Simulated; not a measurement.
## InAs (F-43m): energy less the reference against strain, fitted and tested on a withheld row

The database entry behind the starting cell differs from later determinations by our own check (about 0.4 % short), so it need not match the best structure at ambient conditions.

System: InAs (F-43m), 1 As and 1 In in the cell. From the study “InAs (F-43m) under uniaxial strain along [110]”.

Method: DFT PBEsol, scalar-relativistic, plane waves, PAW; PAW set soft_1. Settings shared by all rows: cutoff 420 eV, 12×12×12 k-mesh, Gaussian occupations. The PAW files were made for PBE; the program adapts parts of them to the functional of the run, but their partial waves stay those of PBE, an approximation that was not tested in this session. Only the zone centre was solved, so an instability at another wavevector cannot show here. The k mesh is shifted off Γ, so the gap on the mesh misses a band edge that lies there. The shift also lowers the symmetry that the program can use, which splits degenerate modes slightly; labels are left out.

Stress is positive in compression; energies are extrapolated to zero smearing, and E0 is that at rest; the edges not held and the atoms are relaxed in each cell; all runs use 12×12×12 k points and Gaussian smearing of 0.015 eV.

Results; the value marked ? is withheld:

| strain (%) | energy less the reference (meV/atom) |
| --- | --- |
| -4 | 10.81 |
| -3 | 5.97 |
| -2 | 2.60 |
| -1 | 0.63 |
| 0 | 0.00 |
| 1 | ? |
| 2 | 2.48 |
| 3 | 5.47 |
| 4 | 9.53 |

What energy less the reference should the row at strain = 1 % hold? Fit a suitable law to the other rows.

**Law.** Counted from rest, the energy starts with the square of the strain, and a cubic term holds the first anharmonic part. In symbols, E = c2 x² + c3 x³, x in %, with energy less the reference in meV/atom.

**Fit.** Least squares on 7 rows gives c2 = 0.63556 and c3 = -0.0098552.

| strain (%) | computed | fit | computed − fit |
| --- | --- | --- | --- |
| -4 | 10.81 | 10.800 | 0.010 |
| -3 | 5.97 | 5.986 | -0.016 |
| -2 | 2.60 | 2.621 | -0.021 |
| -1 | 0.63 | 0.645 | -0.015 |
| 2 | 2.48 | 2.463 | 0.017 |
| 3 | 5.47 | 5.454 | 0.016 |
| 4 | 9.53 | 9.538 | -0.008 |

The cubic term is negative, so stretching costs less than compression of the same size.

**Prediction.** At strain = 1 % the law predicts 0.626 meV/atom. The computed value is 0.64 meV/atom, 0.014 above the prediction. The row lies between fitted rows, so this is an interpolation. The miss is about equal to the rms residual of the fit, 0.015.

Wall times in the study that this comes from, which may hold more runs than are used here (PBEsol, InAs, 2 atoms, k-mesh 12×12×12, cutoff 420 eV), all on 4 threads of Arm Neoverse V1, shared host:

| run | runs | wall time |
| --- | --- | --- |
| cell relaxation | 10 | 8.4 to 59 s each |
| DFPT phonons | 9 | 37 s to 1.7 min each |

[Hosts, paths, dates, database ids (printed as entryN), source tags and the programs' standing remarks are cut or masked in the printed files.]
